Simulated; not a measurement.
# N_i (4-fold void) (−3) in a 54-atom cell of AlN (F-43m), part 2 of 2

Aim: the structure, spin and electronic states of N_i (4-fold void) in AlN (F-43m) with charge −3. The model is a cell of 54 host atoms with 1 N put in.

Plane-wave PAW DFT, r2SCAN; relaxation and single points of a defect supercell at fixed charge in a uniform background.

So far: The starting structure; Geometry, r2SCAN.

## Step 3: Single point

Level of this step: plane-wave PAW DFT, r2SCAN; single point of a charged defect supercell on the structure relaxed with r2SCAN; PAW set soft_1.

Defect states can disperse in a cell of this size, so the energy is taken again at a 2×2×2 shifted mesh, on the relaxed structure. This run also reports how far each state near the gap is spread.

The sampling is now a 2×2×2 shifted mesh.

Input file qm3.point/input.yaml:

```yaml
crystal:
  checkpoint: "../qm3.relax.run"
  host: checkpoint
total_charge: -3
basis:
  ecutwfc: 500
  xc_grid: 2
hamiltonian:
  xc: r2scan
  pseudopotentials: { kind: paw, paw: { folder: soft_1 } }
kpoints:
  mp_grid: { grid: [2, 2, 2], shift: [0.5, 0.5, 0.5] }
scf:
  occupations: { method: fermi_dirac, width: 0.01 }
  max_iter: 100
output:
  forces: true
  eigenvalues: true
  charged_corrections:
    epsilon: 4.64
    static_epsilon: 8.51
    defect_position: [0.25, 0.916667, 0.25]
  eigenstates: { localisation: true }
  populations: true
  band_densities: [{ bands: [v1, v1] }, { bands: [c1, c1] }]
  write_density: true
  write_potential: true
  volumetric_format: npy
checkpoint:
  read: "../qm3.relax.run"
  write: "../qm3.point.run"
  compress: false
  write_wavefunctions: false
  write_every: 100000
```

Launch:

```console
> dft run input.yaml --threads 4 --pin off --max-ram 7536MiB --backend cpu --events-out ev --progress --plain --runs-dir out
```

Numbers of over 12 decimals in the logs are rounded to 6 here.

The program printed:

```text
[...]
crystal.checkpoint: the structure is that of <dir>, a `relax` run, at its step 7: its result, under r2scan at a charge of -3 e; 55 atoms read, 0 with a starting moment; crystal.structure_sha256 for this input is
[...]
Crystal: 55 atoms, lattice volume = 563.102 Å³
Basis set: ecut = 500 eV, 14331 PW (Γ), exchange–correlation on 144×144×144 points (8 copies of the dense FFT grid, shifted against one another)
Bands: 167, of which v1, the nominal top of the filled ones, is band 112 counted from 1 (111 counted from 0)
Symmetry: 1 space group operations
[...]
k-points: 4 of 8 (time reversal used)
[...]
Stability of the state it starts from, as read at its close in the unpolarized treatment: not read negative (Ritz values of 1 − χ₀K, real part plus size of imaginary part, from 0.94 to 1.4, by its mixing steps under no symmetry)
[...]
SCF iter   7: F=-25417.734494 eV  HF=-25417.734494 eV  |F-HF|=5.86e-9  |Δ(HF+E_count)|=   1.34e-8  Δρ=1.50e-6  dr2=1.25e-8  dr2_τ=1.65e-9  ethr=4.46e-11  ⟨swp⟩=22.2  Hψ=5014  notcnv=0
SCF 1 converged in 7 iterations: F = -25417.734494 eV  dr2 = 1.25e-8
[...]
SCF converged after 7 iterations
Free energy (F): -25417.734494 eV
[...]
Internal energy: -25417.734494 eV  (E = F + TS)
E sigma→0 (E₀):  -25417.734494 eV
Fermi energy:    10.278343 eV
[...]
--- Forces (eV/Å), atoms counted from 1 ---
  atom   1  Al     0.02073580     0.06876468     0.02193112
  atom   2  N     -0.08137484    -0.08661059    -0.08291494
  atom   3  Al    -0.06749803     0.09431432     0.09371770
  [... 12 atoms left out ...]
  atom  16  N     -0.08125399    -0.08207756    -0.08580570
  [... 2 atoms left out ...]
  atom  19  Al     0.09180906     0.09411263    -0.06529117
  atom  20  N     -0.00233235    -0.00222843     0.01477203
  atom  21  Al    -0.03630347    -0.03210757    -0.03444812
  [... 10 atoms left out ...]
  atom  32  N     -0.08393461    -0.08092930    -0.08127326
  atom  33  Al     0.09449277    -0.06523374     0.09458989
  atom  34  N     -0.00320048     0.01305121    -0.00110771
  [... 20 atoms left out ...]
  atom  55  N     -0.01097958    -0.01228224    -0.01179349
  max |Σ_I F_I| component: 1.37e-2 eV/Å
--- Charged-cell corrections in eV (Makov–Payne, q = -3.000 e, ε = 4.640 of the electrons, 8.510 with the ions) ---
[...]
E_corr1          = +4.884539  (monopole, q²α_M/2εL)
  F Makov-Payne    = n/a  (the rows are of the electrons' constant alone; dft place-levels tells what screens the charge)
[...]
--- Band table (eV) ---
[...]
[... further k-points left out ...]
--- Löwdin populations: 55 sites ---
  site symbol       q [e]
     0     Al      1.9243
     1      N      6.0690
     2     Al      1.9010
  [... 12 atoms left out ...]
    15      N      6.0690
  [... 2 atoms left out ...]
    18     Al      1.9011
    19      N      6.0697
    20     Al      1.9003
  [... 10 atoms left out ...]
    31      N      6.0689
    32     Al      1.9011
    33      N      6.0697
  [... 20 atoms left out ...]
    54      N      6.2982
  spilling = 0.008830 (of n_electrons = 224.000000)
--- Band densities, each state counted as filled ---
  window                                       electrons  max residual (eV)  cut levels
  bands: [v1, v1]                               2.000000             1.4e-9           1
  bands: [c1, c1]                               2.000000             1.7e-4           0
```

Wall time 39 s (4 threads of Intel Xeon Platinum 8259CL at 2.50GHz (Skylake/Cascade Lake), shared host); peak memory 2.6 GiB.

Under r2SCAN at a 2×2×2 shifted mesh the largest force component on this structure is 0.09 eV/Å.

States next to the filling edge at the first k-point, on the run's own zero (eigenstates.tsv). The participation number counts the atoms that a state is spread over, of 55; bands count from 0.

| spin | band | energy (eV) | occupation | participation | largest share on | share |
| --- | --- | --- | --- | --- | --- | --- |
| both | 106 | 6.837 | 2.00 | 10.3 | N2 | 0.17 |
| both | 107 | 7.083 | 2.00 | 12.1 | N40 | 0.17 |
| both | 108 | 7.084 | 2.00 | 12.1 | N32 | 0.16 |
| both | 109 | 9.118 | 2.00 | 4.4 | N55 | 0.45 |
| both | 110 | 9.218 | 2.00 | 4.7 | N55 | 0.43 |
| both | 111 | 9.218 | 2.00 | 4.7 | N55 | 0.43 |
| both | 112 | 11.754 | 0.00 | 44.7 | Al13 | 0.03 |
| both | 113 | 11.976 | 0.00 | 48.9 | Al13 | 0.04 |
| both | 114 | 11.976 | 0.00 | 48.9 | Al13 | 0.04 |
| both | 115 | 12.157 | 0.00 | 51.1 | N48 | 0.03 |
| both | 116 | 12.709 | 0.00 | 47.4 | Al39 | 0.04 |

Under r2SCAN at the first k-point of a 2×2×2 shifted mesh, the highest filled state is spread over 5 of 55 atoms, and the lowest empty one, 2.54 eV above it, is spread over 45 of 55 atoms.

Valence electrons by atom (Löwdin), nearest atoms first, with the excess over far atoms of the same element, which can also hold differences between inequivalent host sites (the log counts sites from 0):

| atom | distance from the centre (Å) | electrons | excess |
| --- | --- | --- | --- |
| N55 | 0.01 | 6.298 | 0.221 |
| Al21 | 1.75 | 1.900 | -0.018 |
| Al33 | 1.75 | 1.901 | -0.017 |
| Al19 | 1.76 | 1.901 | -0.017 |
| Al3 | 1.76 | 1.901 | -0.017 |
| N32 | 2.41 | 6.069 | -0.008 |
| N34 | 2.41 | 6.070 | -0.008 |
| N16 | 2.42 | 6.069 | -0.008 |

Smooth density of the highest filled band in the ac plane at fractional y = 0.917, through the centre, with atoms of N within 0.45 Å of it.

Ten steps, logarithmic in the rise over the least value, from '0' (0.00 Å⁻³) to '9' (0.64 Å⁻³), each cell a mean:
```
00000000000000000000000000
00000000000000000000000000
00000000000000000000000000
00000000000000000000000000
00000000000000000000000000
00000000000000000000000000
00000000000000000000000000
00000000000000000000000000
00000000000000000000000000
00000000000000000000000000
00000000000000000000000000
00000000000000000000000000
00000000000000000000000000
00011110000000000000000000
00133443100000000000000000
00245676410000000000000000
00257898641000000000000000
00257999852000000000000000
00035899863100000000000000
00013678753100000000000000
00000355542100000000000000
00000013321000000000000000
00000000000000000000000000
00000000000000000000000000
```
Columns run along a (9.3 Å), rows up along c (9.3 Å). Atoms in or near the plane, at fractional coordinates: N at (0.25, 0.25).

Smooth density of the lowest empty band in the ac plane at fractional y = 0.917, through the centre, with atoms of N within 0.45 Å of it.

Values in units of 1e-2 Å⁻³, 13 rows by 16 columns, each cell a mean:
```
0.9 0.3 0.6 0.7 0.7 0.4 0.1 0.3 0.6 0.7 0.6 0.3 0.7 1.8 2.2 1.9
1.2 0.3 0.2 0.5 0.7 0.6 0.2 0.2 0.4 0.6 0.6 0.3 0.2 0.9 1.9 2.1
0.9 0.2 0.0 0.2 0.4 0.4 0.2 0.1 0.2 0.3 0.4 0.2 0.1 0.2 0.7 1.2
0.2 0.2 0.3 0.3 0.2 0.1 0.2 0.5 0.6 0.6 0.3 0.1 0.2 0.2 0.3 0.3
0.3 0.4 0.7 0.7 0.6 0.3 0.3 1.1 1.7 1.8 1.3 0.4 0.3 0.5 0.6 0.6
0.4 0.2 0.4 0.7 0.7 0.5 0.2 0.5 1.5 2.1 1.8 0.8 0.3 0.4 0.6 0.7
0.3 0.1 0.1 0.3 0.5 0.4 0.2 0.1 0.4 1.2 1.4 0.7 0.1 0.1 0.3 0.5
0.1 0.1 0.0 0.0 0.1 0.2 0.1 0.1 0.2 0.3 0.5 0.3 0.2 0.2 0.2 0.2
0.1 0.0 0.0 0.2 0.3 0.1 0.1 0.3 0.5 0.5 0.3 0.1 0.3 0.5 0.5 0.4
0.4 0.1 0.2 0.7 1.0 0.3 0.1 0.3 0.6 0.8 0.6 0.3 0.2 0.5 0.7 0.7
0.4 0.1 0.0 0.3 0.4 0.1 0.0 0.1 0.3 0.7 0.7 0.3 0.1 0.2 0.5 0.7
0.3 0.1 0.1 0.1 0.1 0.0 0.0 0.1 0.1 0.3 0.5 0.3 0.1 0.2 0.3 0.4
0.2 0.3 0.4 0.4 0.3 0.1 0.1 0.3 0.3 0.4 0.3 0.1 0.6 1.0 1.1 0.7
```
Columns run along a (9.3 Å), rows up along c (9.3 Å). Atoms in or near the plane, at fractional coordinates: N at (0.25, 0.25).

Electrostatic potential energy in the ac plane at fractional y = 0.917, through the centre, with atoms of N within 0.45 Å of it. With pseudopotentials it is smooth inside the atoms' cores, unlike the true potential.

Values in eV, 13 rows by 16 columns, each cell a mean:
```
 0 -1  6  9  9  4  0  5  9  9  5 -1  0  7  9  6
 9  9 10  9  9 10 10 11 10  9  9  9  9  9  9  8
 3  9 11  9  4  3  8 11 11  6  2  6 10 11  8  2
-7 -1  9  9  1 -7 -4  6 10  5 -6 -6  3 10  8 -3
-4 -4  5  9  7 -2 -6  1  8  8  1 -5 -2  7  9  5
 8  8  9  9  9  9  7  8  9  9  8  7  7  9 10  9
 7 11 11 10  7  8 11 11 10  7  6  8 11 11 10  7
-5  2 11 10 -1 -5  2 10 11  4 -5 -3  6 11  9 -1
-5 -5  3  1  0 -4 -6  4 10  7 -2 -7 -2  8 10  3
 5  1  4 -7 -7  1  2  5  9  9  7  3  4  8  9  9
 9 11 11  6 -4  2 11 11 10  9  8 10 10 10  9  8
 0  7 11  9  0 -3  3 10 11  6 -1  1  9 11  8  0
-7 -3  8  9  2 -5 -6  4 10  6 -5 -7 -1  8  8 -2
```
Columns run along a (9.3 Å; values clipped at the 3rd and 97th percentile), rows up along c (9.3 Å). Atoms in or near the plane, at fractional coordinates: N at (0.25, 0.25).

From the caveats of place-levels on the r2SCAN run of this state at a 2×2×2 shifted mesh, each cut to its opening words:

- charge −3: it parts from the run at its places by a charge that spreads by about 1.4 Å along one vector (1.3 Å or more is wide), by its potential at epsilon 4.64, taken [...]
- charge −3: a band-filling correction moves a carrier to the host's band edge, which changes its energy by -0.006 eV
- charge −3: its alignment with the host at atomic sites is doubtful: the mean over the far sites moves by +0.1325 eV from their farther parts to their nearer, more than [...]
- charge −3: its displacements don't fall off away from the defect: farther atoms stand 0.013 Å off the host's places

## Step 4: Summary of results

- charge: −3
- total moment: none, the run has no spin polarisation
- energy gained in the first finished relaxation of this state as set up: 5.95 eV, from the start as set up
- largest displacement from the places given at the start: 0.23 Å
- neighbours of N55: Al 1.75, Al 1.75, Al 1.75, Al 1.76, N 2.41, N 2.41, N 2.41, N 2.42, N 2.42, N 2.42 Å
- highest filled state at the first k-point: spread over 5 of 55 atoms
- lowest empty state at the first k-point: 2.54 eV above it, spread over 45 of 55 atoms

In words: At charge −3 the cell relaxes by 5.95 eV from its start (a figure that depends in part on that start) in its first finished relaxation; after the last one (r2SCAN) atoms stand up to 0.23 Å from the places given at the start; at the first k-point the highest filled state is spread over 5 of 55 atoms and the lowest empty one lies 2.54 eV above it. place-levels (r2SCAN) holds charge −3 at 0 μB (lowest) and 2 μB (1.61 eV over the lowest), and puts (−2/−3) at 4.34 eV (with band filling) above the valence top, with a gap of 3.92 eV. The energy fell by 5.950 eV from the randomly displaced start; against the sites as typed, N34 ends farthest off, by 0.23 Å, once the mean shift is taken out. Against a neutral run at the same places, place-levels reads the difference in charge as wide (1.39 Å where it is widest against the cell, wide from 1.31 Å); the carrier so read can be that of either run. Under r2SCAN at a 2×2×2 shifted mesh, the place-levels run that reads this state adds a band-filling term of -0.01 eV, which it does where it finds carriers beyond a band edge of the host. Limits: r2SCAN makes the gap too small and tends to spread out bound carriers.

[Logs are printed without paths, hosts, clocks, repeated set-up lines and the standing remarks that a program may print on its own settings, such as how far it seeks lower states.]

[Hosts, paths, dates, database ids (printed as entryN), source tags and the programs' standing remarks are cut or masked in the printed files.]

[A defect's name tells the site on which it was built; relaxed atoms can leave that site.]

[For some hosts the program warned that the k-mesh of the response run may be too coarse for force constants and the static dielectric constant; such warnings are not shown here.]
